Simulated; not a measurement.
# Supercells of I-4 (COD entry) Al2CdS4, size series (56 atoms): plane waves and support functions

Wanted: cost and convergence against size for I-4 (COD entry) Al2CdS4, size series (56 atoms).

Calculated with an electronic-structure code; Kohn-Sham DFT, RPBE, PAW (set soft_2), plane waves.

Report form: the programs' logs are mostly left out.

**1. The structure**

The cell holds 56 atoms: 16 Al, 8 Cd and 32 S. Cell: a = 11.128 Å, b = 11.128 Å, c = 10.320 Å, α = 90.0°, β = 90.0°, γ = 90.0°. It derives from Al2CdS4 (I-4, COD entry), repeated 2×2×1. I-4 (COD entry) Al2CdS4 (cell 5.564, 5.564, 10.32, 90, 90, 90), 2 x 2 x 1 conventional cells; every coordinate displaced by a Gaussian of 0.08 Å.

**2. Plane waves, typed cell on a dense mesh**

The typed cell on a k-mesh is the yardstick: it samples like Γ on the cell repeated as often as the mesh has points along each axis. Its own convergence isn't tested.

File input.yaml:

```yaml
crystal:
  lattice:
    - [11.128, 0.0, 0.0]
    - [0.0, 11.128, 0.0]
    - [0.0, 0.0, 10.32]
  atoms:
    - { symbol: Al, position: [0.00761, 0.25193, 0.2522] }
    - { symbol: Al, position: [0.24717, 0.99757, 0.75244] }
    - { symbol: Al, position: [0.01222, 0.00187, 0.98917] }
    - { symbol: Al, position: [0.24541, 0.24954, 0.48797] }
    - { symbol: Cd, position: [0.2492, 0.25611, 0.99757] }
    - { symbol: Cd, position: [0.99832, 0.99383, 0.50528] }
    - { symbol: S, position: [0.13999, 0.11753, 0.13036] }
    - { symbol: S, position: [0.38062, 0.38684, 0.11847] }
[... 44 atom lines left out ...]
    - { symbol: S, position: [0.88235, 0.85505, 0.62127] }
    - { symbol: S, position: [0.62338, 0.63919, 0.6215] }
    - { symbol: S, position: [0.86624, 0.62215, 0.35747] }
    - { symbol: S, position: [0.62715, 0.87359, 0.37121] }
kpoints:
  mp_grid: { grid: [3, 3, 3] }
hamiltonian:
  xc: rpbe
scf:
  occupations: { method: gaussian, width: 0.025 }
output:
  forces: true
  stress: true
  populations: true
  dos:
    method: { smearing: { sigma: 0.1 } }
    de: 0.1
    projected: { site_lists: { Al: [Al], Cd: [Cd], S: [S] } }
  eigenvalues: true
```

Launch:

```console
$ dft run input.yaml --threads 4 --pin off --max-ram 8192MiB --backend cpu --events-out ev --progress --plain --runs-dir out
```

It took 5.3 min on 4 threads of Arm Neoverse V1, shared host; peak memory 7 GiB.

Read from the output:

```
free energy                                      : -103771.7346 eV
free energy per atom                             : -1853.0667 eV/atom
SCF cycles                                       : 8
pressure                                         : 2.595 GPa
r.m.s. force component                           : 1.189 eV/Å
longest force                                    : 4.545 eV/Å
Fermi energy                                     : 6.119 eV
gap (highest filled to lowest empty level) : 2.286 eV
spilling of the projection                       : 0.00867
```

The r.m.s. force component of 1.2 eV/Å sets the scale for the differences below.

**3. Plane waves, 56 atoms**

The typed cell is solved at Γ alone, the coarsest sampling of the series.

input.yaml, the sections that differ from step 2:

```yaml
kpoints:
  mp_grid: { grid: [1, 1, 1] }
output:
  forces: true
# crystal, hamiltonian, scf: as in step 2
```

It took 7.1 s on 4 threads; peak memory 1.2 GiB.

It converged in 8 SCF cycles; the log is left out.

The energy lies 18.1 meV/atom above the dense-mesh reference.

**4. Support functions, 56 atoms**

The typed cell is solved at Γ alone, now in support functions.

This step: Kohn-Sham DFT, RPBE, PAW (set soft_2), localised support functions (medium).

input.yaml, as its differences from that of step 3:

```diff
@@ -13,2 +13,4 @@
   occupations: { method: gaussian, width: 0.025 }
+  eigensolver: { kind: { support_functions: { accuracy: medium } } }
+  max_iter: 150
 output:
```

Wall time 63 s (4 threads); peak memory 2.5 GiB; 4.1 min of CPU time.

The program notes that the band table was not solved further than the SCF left it and it switched symmetry off.

It converged in 11 SCF cycles; the log is left out.

The energy lies 17.2 meV/atom above the dense-mesh reference, and 0.85 meV/atom below plane waves of the same size, an offset between the two bases that leaves the sampling error alike.

**5. Plane waves, 112 atoms**

The cell is repeated and solved at Γ in plane waves, whose cost grows towards the cube of the size.

This step: Kohn-Sham DFT, RPBE, PAW (set soft_2), plane waves.

input.yaml, the sections that differ from step 4:

```yaml
crystal:
  lattice:
    - [11.128, 0.0, 0.0]
    - [0.0, 11.128, 0.0]
    - [0.0, 0.0, 10.32]
  atoms:
    [... the 56 atom lines of step 2 ...]
  supercell: [1, 1, 2]
scf:
  occupations: { method: gaussian, width: 0.025 }
# kpoints, hamiltonian, output: as in step 4
```

Run time: 27 s. Hardware: 4 threads; peak memory 3.4 GiB; 1.8 min of CPU time.

The energy lies 5.16 meV/atom above the dense-mesh reference.

**6. Support functions, 112 atoms**

The repeated cell is solved at Γ in support functions.

This step: Kohn-Sham DFT, RPBE, PAW (set soft_2), localised support functions (medium).

input.yaml, as its differences from that of step 5:

```diff
@@ -14,2 +14,4 @@
   occupations: { method: gaussian, width: 0.025 }
+  eigensolver: { kind: { support_functions: { accuracy: medium } } }
+  max_iter: 150
 output:
```

The job ended after 1.9 min (4 threads; peak memory 4.7 GiB).

The program notes that no search for missed states was made.

The energy lies 4.31 meV/atom above the dense-mesh reference, and 0.84 meV/atom below plane waves of the same size, an offset between the two bases that leaves the sampling error alike.

**7. Cost and error against size**

Differences are against the typed cell on a 3×3×3 mesh, which samples like Γ on 1512 atoms (r.m.s. force component 1.19 eV/Å, gap 2.29 eV). Every repeated cell is solved at Γ, and forces are averaged over the copies of each atom. Hardware: 4 threads of Arm Neoverse V1, shared host.

| atoms | repeats | basis | Δ force, r.m.s. (meV/Å) | Δ energy (meV/atom) | less plane waves of the same size (meV/atom) | gap (eV) | spread among copies (meV/Å) | SCF cycles | time | host memory (GiB) |
| --- | --- | --- | --- | --- | --- | --- | --- | --- | --- | --- |
| 56 | 1×1×1 | plane waves | 24.3 | 18.1 | - | - | - | 8 | 7.1 s | 1.2 |
| 56 | 1×1×1 | support functions | 24.3 | 17.2 | -0.85 | 2.27 | - | 11 | 63 s | 2.5 |
| 112 | 1×1×2 | plane waves | 7.30 | 5.16 | - | - | 0 | 7 | 27 s | 3.4 |
| 112 | 1×1×2 | support functions | 7.41 | 4.31 | -0.84 | 2.28 | 0 | 11 | 1.9 min | 4.7 |

**8. What the reference run shows**

The comparisons rest on this run, so its electronic structure is set out here.

Length of the force by element:

| element | coordination | atoms | mean length of the force (eV/Å) | spread | least | most |
| --- | --- | --- | --- | --- | --- | --- |
| Al | all | 16 | 1.63 | 1.02 | 0.250 | 4.54 |
| Cd | all | 8 | 1.01 | 0.438 | 0.545 | 1.90 |
| S | all | 32 | 2.16 | 0.771 | 0.619 | 3.70 |

Löwdin charges by element (they lack the spilled electrons, 0.062 e an atom on average):

| element | coordination | atoms | mean charge (e) | spread | least | most |
| --- | --- | --- | --- | --- | --- | --- |
| Al | all | 16 | 0.584 | 0.021 | 0.555 | 0.624 |
| Cd | all | 8 | 1.35 | 0.0148 | 1.33 | 1.38 |
| S | all | 32 | -0.522 | 0.0292 | -0.591 | -0.469 |

Density of states as counts of states in windows of 1 eV (from the Fermi level), total and the larger projections:

| from (eV) | to (eV) | total | S p | Cd d | Al p | Al s | S s |
| --- | --- | --- | --- | --- | --- | --- | --- |
| -18 | -15 | 0.0 | 0.0 | 0.0 | 0.0 | 0.0 | 0.0 |
| -15 | -14 | 3.8 | 0.0 | 0.1 | 0.3 | 0.6 | 2.6 |
| -14 | -13 | 40.6 | 0.4 | 1.4 | 5.3 | 2.5 | 30.0 |
| -13 | -12 | 17.6 | 0.1 | 0.7 | 2.3 | 0.3 | 13.8 |
| -12 | -11 | 1.9 | 0.0 | 0.1 | 0.2 | 0.0 | 1.6 |
| -11 | -10 | 0.0 | 0.0 | 0.0 | 0.0 | 0.0 | 0.0 |
| -10 | -9 | 10.5 | 0.8 | 9.2 | 0.1 | 0.2 | 0.2 |
| -9 | -8 | 69.5 | 3.3 | 63.7 | 0.7 | 0.5 | 1.2 |
| -8 | -7 | 0.0 | 0.0 | 0.0 | 0.0 | 0.0 | 0.0 |
| -7 | -6 | 18.6 | 10.8 | 0.5 | 1.0 | 4.8 | 0.6 |
| -6 | -5 | 21.4 | 13.0 | 0.6 | 1.6 | 2.8 | 1.1 |
| -5 | -4 | 31.6 | 22.8 | 0.6 | 5.2 | 0.7 | 0.9 |
| -4 | -3 | 44.2 | 35.4 | 0.9 | 5.1 | 0.6 | 1.0 |
| -3 | -2 | 48.0 | 41.8 | 1.1 | 2.7 | 0.3 | 0.9 |
| -2 | -1 | 28.2 | 25.7 | 0.6 | 0.8 | 0.1 | 0.4 |
| -1 | 1 | 0.0 | 0.0 | 0.0 | 0.0 | 0.0 | 0.0 |
| 1 | 2 | 3.5 | 0.8 | 0.0 | 0.8 | 0.9 | 0.4 |
| 2 | 3 | 32.0 | 6.9 | 0.1 | 8.8 | 7.3 | 2.7 |
| 3 | 4 | 36.0 | 7.1 | 0.1 | 12.0 | 4.4 | 2.2 |

The stored curve holds about 336 of the 400 electrons; the rest, give or take the few that broadening carries across the Fermi level, lie in deeper levels below its range.

The levels nearest the highest filled one (over half full), pooled over k-points and spins:

| level less the highest filled one (eV) | occupation |
| --- | --- |
| -0.0624 | 2 |
| -0.0315 | 2 |
| -0.0294 | 2 |
| -0.0254 | 2 |
| -0.0103 | 2 |
| 0 | 2 |
| 2.29 | 0 |
| 2.67 | 0 |
| 2.69 | 0 |
| 2.70 | 0 |
| 2.77 | 0 |
| 2.84 | 0 |

Mean Löwdin charges: Al +0.58, Cd +1.35, S -0.52 e (they miss 0.87 % of the electrons, so they add up to more than the cell's charge).

**9. What came out**

| Item | Value |
| --- | --- |
| free energy per atom | -1853.0667 eV/atom |
| density | 3.063 g/cm³ |
| pressure | 2.595 GPa |
| r.m.s. force component | 1.189 eV/Å |
| gap (highest filled to lowest empty level) | 2.286 eV |
| wall time of the 5 DFT runs | 8.8 min |

Repeating the cell at Γ samples more k-points: in plane waves the energy difference from the dense mesh goes from 18.1 meV/atom at 56 atoms to 5.16 at 112, and the force difference from 24 to 7.3 meV/Å. At equal size the support functions lie 0.84 to 0.85 meV/atom below plane waves, likely because their grid holds more waves than 420 eV; no run tests this. At the largest size the support functions' forces differ from the reference by 0.62 % of the r.m.s. force, which holds the difference of sampling between the two as well as that of the basis. In some support-function runs the search for missed states was left out or partial.

Between filled and empty levels lie 2.29 eV (on the run's k-points); a semilocal functional tends to put such gaps too low.

**Limits.** The geometry starts from published positions, was displaced at random and isn't relaxed at this level: its force components are 1.2 eV/Å r.m.s. The pressure of 2.6 GPa belongs to a cell and atoms that aren't relaxed at this level.

[Logs are printed without paths, hosts, clocks, repeated set-up lines and the standing remarks that a program may print on its own settings, such as how far it seeks lower states.]

[Hosts, paths, dates, database ids (printed as entryN), source tags and the programs' standing remarks are cut or masked in the printed files.]
